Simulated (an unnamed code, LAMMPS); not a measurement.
# How settings change the result for amorphous Al2O3 (155 atoms)

Aim: see how far forces, energy, pressure and gap of amorphous Al2O3 (155 atoms) move when the settings change, and what each change costs. A setting counts as converged where the r.m.s. difference of forces stays under 1 % of the r.m.s. force.

Calculated with the unnamed code; Kohn-Sham DFT, PBE, PAW (set soft_2), plane waves.

Measured values to set the calculation against. The mean number of oxygen atoms around aluminium in anodized alumina glass was determined from the peak areas of a solid-state aluminium NMR spectrum (“Structure of alumina glass”, 2022, PMC8752723): number of O about Al 4.73.

## 1. Starting point

The cell holds 155 atoms: 62 Al and 93 O. Cell: a = 12.259 Å, b = 12.259 Å, c = 12.259 Å, α = 90.0°, β = 90.0°, γ = 90.0°. 155 atoms (62 Al, 93 O) placed at random at 2.85 g/cm³, melted at 5000 K for 10 ps at fixed volume with the Morse and Coulomb pair potential with partial charges (Pedone, Malavasi, Menziani, Cormack and Segre, J. Phys. Chem. B 110, 11780 (2006)). Quenched from 5000 K to 300 K at 20 K/ps and fixed volume, held 5 ps, then minimised at fixed cell.

What the set-up can't give: The quench rate of 20 K/ps is orders of magnitude faster than experiment, which tends to freeze in extra defects. The network of bonds at the start is that of the classical potential that made the cell, and needn't be the one that DFT or experiment would give. Only the Γ point is sampled in the main run, in a cell whose shortest periodic width is 12 Å.

## 2. The classical run that made the cell

A classical potential makes the cell, at a small fraction of what the same run would cost in DFT.

This step: classical MD, Morse and Coulomb pair potential with partial charges (Pedone, Malavasi, Menziani, Cormack and Segre, J. Phys. Chem. B 110, 11780 (2006)) (LAMMPS 22 Jul 2025 - Update 4).

Contents of in.lmp:

```
# melt-quench of Al62O93
units metal
atom_style charge
boundary p p p
region box block 0 12.2588 0 12.2588 0 12.2588
create_box 2 box
mass 1 26.9815   # Al
mass 2 15.9990   # O
create_atoms 1 random 62 207889 NULL overlap 1.5 maxtry 2000
create_atoms 2 random 93 207896 NULL overlap 1.5 maxtry 2000
pair_style hybrid/overlay pedone 5.5 coul/long 8.0
pair_coeff * * coul/long
pair_coeff 1 2 pedone 0.361581 1.900442 2.164818 0.9   # Al-O
pair_coeff 2 2 pedone 0.042395 1.379316 3.618701 22   # O-O
set type 1 charge 1.8
set type 2 charge -1.2
kspace_style pppm 1.0e-4
neigh_modify delay 0 every 1 check yes
thermo_style custom step time temp pe press density
thermo_modify norm yes
timestep 0.002
thermo 100
min_style cg
minimize 1e-4 1e-4 200 2000
reset_timestep 0
velocity all create 5000 207890 mom yes dist gaussian
fix lim all nve/limit 0.05
fix lan all langevin 5000 5000 0.2 207891 zero yes
thermo 500
run 1000 post no
unfix lim
unfix lan
thermo 833
fix md all nvt temp 5000 5000 0.2
run 5000 post no
unfix md
thermo 11750
fix md all nvt temp 5000 300 0.2
run 117500 post no
unfix md
thermo 1250
fix md all nvt temp 300 300 0.2
run 2500 post no
unfix md
thermo 100
min_style cg
minimize 0 1e-3 2000 20000
write_dump all custom glass.dump id type xs ys zs modify sort id
```

The run is started by

```sh
lmp -in in.lmp -log none -nocite
```

Numbers of over 12 decimals in the logs are rounded to 6 here.

The log of the run:

```text
LAMMPS (22 Jul 2025 - Update 4)
Created orthogonal box = (0 0 0) to (12.2588 12.2588 12.2588)
Created 62 atoms
Created 93 atoms
PPPM initialization ...
  G vector (1/distance) = 0.37146312
  grid = 12 12 12
  estimated relative force accuracy = 9.1490955e-05
   Step          Time           Temp          PotEng         Press         Density
         0   0              0             -3.1034633      632862.84      2.8490279
        74   0.148          0             -13.397482     -73490.278      2.8490279
Minimization stats:
  Stopping criterion = energy tolerance
[... 36 lines left out ...]
    125000   250            310.81678     -13.501538     -53586.734      2.8490279
    126000   252            312.35391     -13.510198     -52295.156      2.8490279
   Step          Time           Temp          PotEng         Press         Density
    126000   252            312.35391     -13.510198     -52295.156      2.8490279
    126013   252.026        312.35391     -13.546557     -59990.82       2.8490279
Minimization stats:
  Stopping criterion = linesearch alpha is zero
  Energy initial, next-to-last, final =
     -13.5101978081563  -13.5465571955346  -13.5465571955346
  Force two-norm initial, final = 14.697351 0.62719225
  Iterations, force evaluations = 13 59
```

## 3. Plane-wave single point

The first run fixes the reference, at a cutoff of 420 eV.

Contents of input.yaml:

```yaml
crystal:
  lattice:
    - [12.2588, 0.0, 0.0]
    - [0.0, 12.2588, 0.0]
    - [0.0, 0.0, 12.2588]
  atoms:
    - { symbol: Al, position: [0.46474, 0.58807, 0.91526] }
    - { symbol: Al, position: [0.10501, 0.7918, 0.02144] }
    - { symbol: Al, position: [0.26863, 0.75905, 0.23732] }
    - { symbol: Al, position: [0.92562, 0.05735, 0.66717] }
    - { symbol: Al, position: [0.29845, 0.63383, 0.50963] }
    - { symbol: Al, position: [0.17729, 0.03316, 0.66246] }
    - { symbol: Al, position: [0.6336, 0.38014, 0.71147] }
    - { symbol: Al, position: [0.70867, 0.62382, 0.9038] }
    - { symbol: Al, position: [0.61645, 0.64337, 0.70892] }
    - { symbol: Al, position: [0.4493, 0.00632, 0.45425] }
    - { symbol: Al, position: [0.83223, 0.27889, 0.00941] }
    - { symbol: Al, position: [0.62489, 0.15499, 0.57243] }
    - { symbol: Al, position: [0.81814, 0.45421, 0.17081] }
    - { symbol: Al, position: [0.17891, 0.23313, 0.00721] }
    - { symbol: Al, position: [0.01776, 0.86024, 0.79504] }
    - { symbol: Al, position: [0.9214, 0.71081, 0.19588] }
    - { symbol: Al, position: [0.47942, 0.24719, 0.37972] }
    - { symbol: Al, position: [0.68616, 0.25738, 0.19418] }
    - { symbol: Al, position: [0.1846, 0.31442, 0.25538] }
    - { symbol: Al, position: [0.08135, 0.1219, 0.41755] }
    - { symbol: Al, position: [0.31089, 0.4769, 0.715] }
    - { symbol: Al, position: [0.27088, 0.39209, 0.47602] }
    - { symbol: Al, position: [0.97617, 0.09267, 0.05693] }
    - { symbol: Al, position: [0.5012, 0.86999, 0.28605] }
    - { symbol: Al, position: [0.47508, 0.81458, 0.56547] }
    - { symbol: Al, position: [0.32818, 0.88524, 0.85261] }
    - { symbol: Al, position: [0.95504, 0.25636, 0.25524] }
    - { symbol: Al, position: [0.60303, 0.37292, 0.96822] }
    - { symbol: Al, position: [0.66398, 0.784, 0.11054] }
    - { symbol: Al, position: [0.79396, 0.80983, 0.76459] }
    - { symbol: Al, position: [0.22575, 0.7847, 0.65318] }
    - { symbol: Al, position: [0.55948, 0.53807, 0.14141] }
    [... 117 atom lines left out ...]
    - { symbol: O, position: [0.39492, 0.3156, 0.47628] }
    - { symbol: O, position: [0.57311, 0.74874, 0.63586] }
    - { symbol: O, position: [0.81922, 0.30449, 0.23213] }
    - { symbol: O, position: [0.44762, 0.48604, 0.20625] }
    - { symbol: O, position: [0.59891, 0.07622, 0.69414] }
    - { symbol: O, position: [0.97676, 0.18652, 0.68677] }
kpoints:
  mp_grid: { grid: [1, 1, 1] }
hamiltonian:
  xc: pbe
scf:
  occupations: { method: fixed }
output:
  forces: true
  stress: true
  populations: true
  dos:
    method: { smearing: { sigma: 0.1 } }
    de: 0.1
    projected: { site_lists: { Al: [Al], O: [O] } }
  eigenvalues: true
  write_density: true
  write_potential: true
  volumetric_format: npy
  elf: true
```

The run is started by

```sh
dft run input.yaml --threads 4 --pin off --max-ram 8192MiB --backend cpu --events-out ev --progress --plain --runs-dir out
```

The log of the run:

```text
Engine: dft, x86_64-unknown-linux-gnu
Pseudopotentials: kind: paw
Pseudopotential: Al, paw, valence charge 3, recommended cutoff 420 eV (normal), Al.paw
Pseudopotential: O, paw, valence charge 6, recommended cutoff 420 eV (normal), O.paw
[... 5 lines on functional and potentials left out ...]
Crystal: 155 atoms, lattice volume = 1842.230 Å³
Basis set: ecut = 420 eV, 36041 PW (Γ), exchange–correlation on 180×180×180 points (8 copies of the dense FFT grid, shifted against one another)
Bands: 527, of which v1, the nominal top of the filled ones, is band 372 counted from 1 (371 counted from 0)
Symmetry: 1 space group operations
Space group: P1 (ITA 1), of the structure as read, at distance tolerance 1.2e-4 Å
k-points: 1
[... 5 lines on functional and potentials left out ...]
Initial density: superposition of atomic densities (neutral atoms: chi_scale 0, normalization atom), corrected by the library's trained network
Initial wavefunctions: pseudopotential atomic-orbital guess
Functional: x = pbe(κ = 0.804, μ = 0.219515), c = pbe(β = 0.066725)
SCF iter   1: F=—  HF=-86302.581790 eV  |F-HF|=—  |Δ(HF+E_count)|=         —  Δρ=2.37e-3  dr2=2.17e-1  ethr=1.77e-3  ⟨swp⟩=6.0  Hψ=1912  notcnv=0  defer=151
preconditioner: auto → Resta (q_TF=auto, 2.346 Å⁻¹)  ε∞=3.3  [insulator: Δε(μ)=3.004 eV  Ē_g=15.636 eV  n_scr=388 (ndim 8)  ℏωp=23.6 eV  f_vac=0.095  ε∞_Penn≈3.3  vacuum switching on, ρ_ref=1.8e-2 e/Å³]
SCF iter   2: F=—  HF=-86302.547503 eV  |F-HF|=—  |Δ(HF+E_count)|=   3.43e-2  Δρ=1.30e-3  dr2=4.89e-2  ethr=2.92e-5  ⟨swp⟩=3.0  Hψ=982  notcnv=0  defer=153
SCF iter   3: F=—  HF=-86302.549647 eV  |F-HF|=—  |Δ(HF+E_count)|=   2.14e-3  Δρ=5.92e-4  dr2=9.62e-3  ethr=6.57e-6  ⟨swp⟩=3.0  Hψ=685  notcnv=0  defer=153
SCF iter   4: F=—  HF=-86302.548533 eV  |F-HF|=—  |Δ(HF+E_count)|=   1.11e-3  Δρ=2.01e-4  dr2=6.38e-4  ethr=1.29e-6  ⟨swp⟩=3.0  Hψ=682  notcnv=0  defer=153
SCF iter   5: F=—  HF=-86302.548615 eV  |F-HF|=—  |Δ(HF+E_count)|=   8.23e-5  Δρ=1.18e-4  dr2=1.92e-4  ethr=8.58e-8  ⟨swp⟩=2.0  Hψ=701  notcnv=0  defer=153
SCF iter   6: F=—  HF=-86302.548576 eV  |F-HF|=—  |Δ(HF+E_count)|=   3.91e-5  Δρ=2.28e-5  dr2=6.79e-6  ethr=2.59e-8  ⟨swp⟩=2.0  Hψ=703  notcnv=0  defer=152
SCF iter   7: F=—  HF=-86302.552704 eV  |F-HF|=—  |Δ(HF+E_count)|=   4.13e-3  Δρ=9.63e-6  dr2=1.29e-6  ethr=9.13e-10  ⟨swp⟩=3.0  Hψ=1107  notcnv=0  defer=148
SCF iter   8: F=—  HF=-86302.552705 eV  |F-HF|=—  |Δ(HF+E_count)|=   4.66e-7  Δρ=4.94e-6  dr2=3.39e-7  ethr=1.73e-10  ⟨swp⟩=2.0  Hψ=748  notcnv=0  defer=148
SCF iter   9: F=-86302.552705 eV  HF=-86302.552705 eV  |F-HF|=1.00e-9  |Δ(HF+E_count)|=   2.17e-8  Δρ=1.08e-6  dr2=1.75e-8  ethr=1.34e-11  ⟨swp⟩=27.0  Hψ=5092  notcnv=0
SCF 1 converged in 9 iterations: F = -86302.552705 eV  dr2 = 1.75e-8
  greatest PAW one-centre occupation: 0.863 electrons in one spin orbital (limit 2), on the O atom at site 101 (counted from 0), in its partial waves of l = 0
WARN: The input density's exchange-correlation potential varies sharply where the density is thin. Do not read a vacuum level from v_tot or v_xc, or from such a field of the output density. On a cell that repeats whose density bears no net charge and no dipole along the vacuum's axis use v_es (v_loc + v_h of the components); [...]
SCF converged after 9 iterations
Free energy (F): -86302.552705 eV
Harris-Foulkes:  -86302.552705 eV  (|F-HF|=1.00e-9)
Internal energy: -86302.552705 eV  (E = F + TS)
E sigma→0 (E₀):  -86302.552705 eV
Fermi energy:    5.204622 eV
--- Per-component energies (eV) ---
  E_band       = -1913.281204
  E_kinetic    = 18204.249344
  E_local      = -51851.286792  (includes V_loc(G=0)·N_el)
  E_nonlocal   = 5083.369543
  E_hartree    = 20498.174820
  E_xc         = -9444.515200
  E_vxc        = -10705.466428  (∫ρ·V_xc dr)
  E_paw        = -43762.051833  (= ΣΔE_a)
  E_vpaw       = -3640.736419  (= ΣTr[D̂ρ^β])
  E_aug_tail   = 0.235504  (compensation charges beyond the density's cutoff)
  E_ewald      = -25030.728090
  E_smearing   = -0.000000  (= −TS)
  E_closure    = 0.000000  (closes the sum)
  Σ components = -86302.552705   (vs F -86302.552705, Δ=0.00e0)
--- Forces (eV/Å), atoms counted from 1 ---
  atom   1  Al     0.26752839     0.24307265     0.17861926
  atom   2  Al    -0.08029360    -0.00031651     0.11908145
  atom   3  Al    -0.39131445    -0.29767671     0.00877097
  atom   4  Al    -0.41423938    -0.56780897    -0.28972313
  atom   5  Al    -0.08324917    -0.09703163     0.38190721
  atom   6  Al    -0.01571319    -0.07031700     0.25849964
  atom   7  Al     0.56806218     0.66721176     0.87430835
  atom   8  Al    -0.41878124     0.19507136    -0.68936369
  atom   9  Al     0.34323498    -0.14791899     0.26741266
  atom  10  Al     0.51582239    -0.84469871    -0.59634773
  atom  11  Al     0.31953873     0.25359531     0.17781951
  atom  12  Al     0.04803199    -0.15768384     0.06831521
  atom  13  Al     0.19529487    -0.10181496     0.10774125
  atom  14  Al     0.20556953    -0.27313715     0.36404189
[...]
atom 154  O     -0.33705875    -0.17025550     0.02953554
  atom 155  O      0.31473411     1.02540969     0.17763193
  max |Σ_I F_I| component: 1.87e-4 eV/Å
--- Stress (GPa, compression-positive) ---
        7.732302      -0.547613      -0.260862
       -0.547617       6.048630      -0.241217
       -0.260843      -0.241217       4.466883
  P = ⅓ Tr σ = 6.0826 GPa (60.826 kbar)
--- Band table (eV) ---
  k-point 0: bands = ["-15.1912", "-14.9616", "-14.9500", "-14.8614", [... 511 levels ...], "15.1640", "15.2284", "15.2475", "15.2876", "15.3171", "15.3213", "15.3629", "15.3946", "15.4069", "15.4683", "15.4980", "15.5081"]
--- Löwdin populations: 155 sites ---
  site symbol       q [e]
     0     Al      1.6122
     1     Al      1.6158
     2     Al      1.6023
[...]
154      O      6.8448
  spilling = 0.008513 (of n_electrons = 744.000000)
```

It took 15 s on 4 threads of AMD EPYC 9B45 (Zen 5), shared host; peak memory 2.8 GiB; 57 s of CPU time.

The program notes that the exchange-correlation potential is rough where the density is thin.

The run gave:

| Item | Value |
| --- | --- |
| free energy | -86302.5527 eV |
| free energy per atom | -556.7907 eV/atom |
| SCF cycles | 9 |
| pressure | 6.083 GPa |
| r.m.s. force component | 0.4307 eV/Å |
| longest force | 1.737 eV/Å |
| Fermi energy | 5.205 eV |
| gap (highest filled to lowest empty level) | 2.717 eV |
| spilling of the projection | 0.008513 |

The r.m.s. force component of 0.43 eV/Å and the pressure of 6.1 GPa set the scale for the differences below.

## 4. K-mesh 2×2×2

Large cells are often run on few k-points; this run checks whether the reference had enough.

input.yaml, the sections that differ from step 3:

```yaml
kpoints:
  mp_grid: { grid: [2, 2, 2] }
output:
  forces: true
  stress: true
  populations: true
  dos:
    method: { smearing: { sigma: 0.15 } }
    de: 0.1
    projected: { site_lists: { Al: [Al], O: [O] } }
  eigenvalues: true
# crystal, hamiltonian, scf: as in step 3
```

The log of the run:

```text
[...]
Crystal: 155 atoms, lattice volume = 1842.230 Å³
Basis set: ecut = 420 eV, 36041 PW (Γ), exchange–correlation on 180×180×180 points (8 copies of the dense FFT grid, shifted against one another)
Bands: 527, of which v1, the nominal top of the filled ones, is band 372 counted from 1 (371 counted from 0)
Symmetry: 1 space group operations
[...]
k-points: 8
[...]
SCF iter   1: F=—  HF=-86302.658907 eV  |F-HF|=—  |Δ(HF+E_count)|=         —  Δρ=2.40e-3  dr2=2.21e-1  ethr=1.77e-3  ⟨swp⟩=5.1  Hψ=15270  notcnv=0  defer=1217
[...]
SCF iter   8: F=—  HF=-86302.618214 eV  |F-HF|=—  |Δ(HF+E_count)|=   4.05e-7  Δρ=5.05e-6  dr2=3.55e-7  ethr=1.76e-10  ⟨swp⟩=2.4  Hψ=5974  notcnv=0  defer=1206
SCF iter   9: F=-86302.618214 eV  HF=-86302.618214 eV  |F-HF|=1.96e-9  |Δ(HF+E_count)|=   3.15e-8  Δρ=9.10e-7  dr2=1.44e-8  ethr=1.34e-11  ⟨swp⟩=21.4  Hψ=28816  notcnv=0
SCF 1 converged in 9 iterations: F = -86302.618214 eV  dr2 = 1.44e-8
[...]
SCF converged after 9 iterations
Free energy (F): -86302.618214 eV
[...]
Internal energy: -86302.618214 eV  (E = F + TS)
E sigma→0 (E₀):  -86302.618214 eV
Fermi energy:    5.206230 eV
[...]
Σ components = -86302.618214   (vs F -86302.618214, Δ=0.00e0)
--- Forces (eV/Å), atoms counted from 1 ---
  atom   1  Al     0.26817514     0.24267899     0.17784139
  atom   2  Al    -0.08037265    -0.00178035     0.11798992
  atom   3  Al    -0.39026346    -0.29866765     0.01062622
  atom   4  Al    -0.41450582    -0.56749370    -0.29177233
[...]
atom 155  O      0.31558102     1.02451401     0.17906228
  max |Σ_I F_I| component: 1.84e-4 eV/Å
--- Stress (GPa, compression-positive) ---
        7.735215      -0.547974      -0.264237
       -0.547979       6.057517      -0.241500
       -0.264218      -0.241500       4.477226
  P = ⅓ Tr σ = 6.0900 GPa (60.900 kbar)
--- Band table (eV; the first three rows and the last of 8) ---
[...]
--- Löwdin populations: 155 sites ---
  site symbol       q [e]
     0     Al      1.6128
     1     Al      1.6162
     2     Al      1.6024
[...]
154      O      6.8448
  spilling = 0.008510 (of n_electrons = 744.000000)
```

Wall time 2.3 min (4 threads); peak memory 7.3 GiB.

The program notes that it cut back its work space to fit the memory limit.

Forces differ from the reference by 1.4 meV/Å r.m.s., 0.32 % of their size, within a tolerance of 1 %; the energy by -0.42 meV/atom. It took 2.3 min and 9 cycles; the reference's time can't be set against it, since the two runs asked for unlike analyses.

## 5. Dispersion D4

Semilocal functionals miss long-range dispersion, so a term for it is added. Such a term doesn't depend on the density, so the levels stay.

This step: Kohn-Sham DFT, PBE+D4, PAW (set soft_2), plane waves (unnamed code).

input.yaml, the sections that differ from step 4:

```yaml
kpoints:
  mp_grid: { grid: [1, 1, 1] }
hamiltonian:
  xc: pbe
  dispersion: d4
output:
  forces: true
  stress: true
  populations: true
  dos:
    method: { smearing: { sigma: 0.08 } }
    de: 0.1
    projected: { site_lists: { Al: [Al], O: [O] } }
  eigenvalues: true
# crystal, scf: as in step 4
```

The log of the run:

```text
[...]
Crystal: 155 atoms, lattice volume = 1842.230 Å³
Basis set: ecut = 420 eV, 36041 PW (Γ), exchange–correlation on 180×180×180 points (8 copies of the dense FFT grid, shifted against one another)
Bands: 527, of which v1, the nominal top of the filled ones, is band 372 counted from 1 (371 counted from 0)
Symmetry: 1 space group operations
[...]
k-points: 1
[...]
SCF iter   1: F=—  HF=-86334.529388 eV  |F-HF|=—  |Δ(HF+E_count)|=         —  Δρ=2.37e-3  dr2=2.17e-1  ethr=1.77e-3  ⟨swp⟩=6.0  Hψ=1912  notcnv=0  defer=151
[...]
SCF iter   8: F=—  HF=-86334.500303 eV  |F-HF|=—  |Δ(HF+E_count)|=   4.66e-7  Δρ=4.94e-6  dr2=3.39e-7  ethr=1.73e-10  ⟨swp⟩=2.0  Hψ=748  notcnv=0  defer=148
SCF iter   9: F=-86334.500303 eV  HF=-86334.500303 eV  |F-HF|=1.02e-9  |Δ(HF+E_count)|=   2.27e-8  Δρ=1.08e-6  dr2=1.75e-8  ethr=1.34e-11  ⟨swp⟩=22.0  Hψ=3602  notcnv=0
SCF 1 converged in 9 iterations: F = -86334.500303 eV  dr2 = 1.75e-8
[...]
SCF converged after 9 iterations
Free energy (F): -86334.500303 eV
[...]
Internal energy: -86334.500303 eV  (E = F + TS)
E sigma→0 (E₀):  -86334.500303 eV
Fermi energy:    5.204622 eV
[...]
Σ components = -86334.500303   (vs F -86334.500303, Δ=0.00e0)
--- Forces (eV/Å), atoms counted from 1 ---
  atom   1  Al     0.26442145     0.25751824     0.17722141
  atom   2  Al    -0.06049441    -0.00325403     0.11080614
  atom   3  Al    -0.39602185    -0.27572646    -0.00963467
  atom   4  Al    -0.39760258    -0.57674604    -0.26020255
[...]
atom 155  O      0.32817930     1.00879631     0.19231218
  max |Σ_I F_I| component: 1.87e-4 eV/Å
--- Stress (GPa, compression-positive) ---
        4.979146      -0.525968      -0.261953
       -0.525973       3.268208      -0.248219
       -0.261934      -0.248219       1.721166
  P = ⅓ Tr σ = 3.3228 GPa (33.228 kbar)
--- Band table (eV) ---
[...]
--- Löwdin populations: 155 sites ---
  site symbol       q [e]
     0     Al      1.6122
     1     Al      1.6158
     2     Al      1.6023
[...]
154      O      6.8448
  spilling = 0.008513 (of n_electrons = 744.000000)
```

The job ended after 16 s (4 threads; peak memory 2.7 GiB).

Forces differ from the reference by 16 meV/Å r.m.s., 3.6 % of their size; the pressure by -2.8 GPa.

(Continued in part 2 of 3.)

[Logs are printed without paths, hosts, clocks, repeated set-up lines and the standing remarks that a program may print on its own settings, such as how far it seeks lower states.]

[Hosts, paths, dates, database ids (printed as entryN), source tags and the programs' standing remarks are cut or masked in the printed files.]
